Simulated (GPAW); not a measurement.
Consider CaS (Oldhamite, Fm-3m).

```xyz
2
Lattice="0.0000 2.8430 2.8430 2.8430 0.0000 2.8430 2.8430 2.8430 0.0000" Properties=species:S:1:pos:R:3 pbc="T T T"
Ca    0.0000    0.0000    0.0000
S     2.8430    2.8430    2.8430
```

Absorber: atom 2, with 6 Ca at 2.84 Å (octahedral, site symmetry m-3m). Method: GPAW, PBE, full core hole (charged cell), 8-atom cell with 5.7 Å between holes, 4×4×4 k points, dipole transitions, Gaussian full width 0.9 eV up to 4 eV, rising linearly to 3.5 eV at 25 eV.

The database entry behind the starting cell differs from later determinations by our own check (0.1 to 0.3 % short, probably kX units), so it need not match the best structure at ambient conditions.

Where do the maxima of the S K edge fall?

Main maxima up to 24 eV above the zero (height): 3.1 eV (2.43), 4.7 eV (1.80), 7.3 eV (2.18), 11.8 eV (0.80) and 16.1 eV (1.23). A K edge sees empty p states on the absorber. The total-energy difference plus the lowest empty eigenvalue puts the zero at 2483.06 eV. One term is added: -16.94 eV, since the hole is spin-paired here and a spin-polarised one costs that much less in the free atom (computed apart). The photon energy is then 2466.12 eV. The functional and the charged cell's background leave an error of a few eV in such absolute values.

The S K spectrum (energy from the lowest empty level; intensity scaled to a mean of 1 over the first 20 eV):

```csv
E (eV),intensity
-2.0,0.00
-1.4,0.00
-0.8,0.00
-0.2,0.01
0.4,0.11
1.0,0.35
1.6,0.42
2.2,0.90
2.8,2.01
3.4,2.06
4.0,1.25
4.6,1.79
5.2,1.30
5.8,0.82
6.4,1.28
7.0,2.02
7.6,2.07
8.2,1.36
8.8,0.72
9.4,0.41
10.0,0.32
10.6,0.47
11.2,0.71
11.8,0.80
12.4,0.74
13.0,0.71
13.6,0.73
14.2,0.82
14.8,0.96
15.4,1.13
16.0,1.23
16.6,1.19
17.2,1.02
17.8,0.86
18.4,0.80
19.0,0.82
19.6,0.88
20.2,0.93
20.8,0.93
21.4,0.91
22.0,0.89
22.6,0.93
23.2,1.05
23.8,1.25
24.4,1.47
25.0,1.66
25.6,1.74
26.2,1.69
26.8,1.52
27.4,1.30
28.0,1.08
```

The holes are only 5.7 Å apart, so the shape is probably not converged with cell size; no larger cell was run here. The mesh is coarse (0.28 Å⁻¹ between points), so small maxima may be mesh ripples. The structure is a published determination, not relaxed.

Measured cost of the runs behind these results (GPAW, PBE, CaS, cutoff 430 eV), all on 2 MPI ranks of Arm Neoverse V2, shared host:

| run | atoms | k-mesh | spectrum's k-mesh | empty bands | core hole | wall time |
| --- | --- | --- | --- | --- | --- | --- |
| SCF | 2 | 8×8×8 | – | – | – | 5.9 s |
| core-level spectrum | 8 | 3×3×3 | 4×4×4 | 112 | FCH | 64 s |

[Banner, clock and machine lines of the logs are left out without a mark of their own.]

[Logs are printed without paths, hosts, clocks, repeated set-up lines and the standing remarks that a program may print on its own settings, such as how far it seeks lower states.]

[Hosts, paths, dates, database ids (printed as entryN), source tags and the programs' standing remarks are cut or masked in the printed files.]

[Lists of maxima count a maximum above −3 eV only where it reaches 4 % of the highest in the window and stands out from its surroundings by 2 % of it (1.5 % where it reaches 55 %); shoulders and weaker maxima are passed over, and of the rest the first, up to two pre-edge ones and the few strongest are named.]
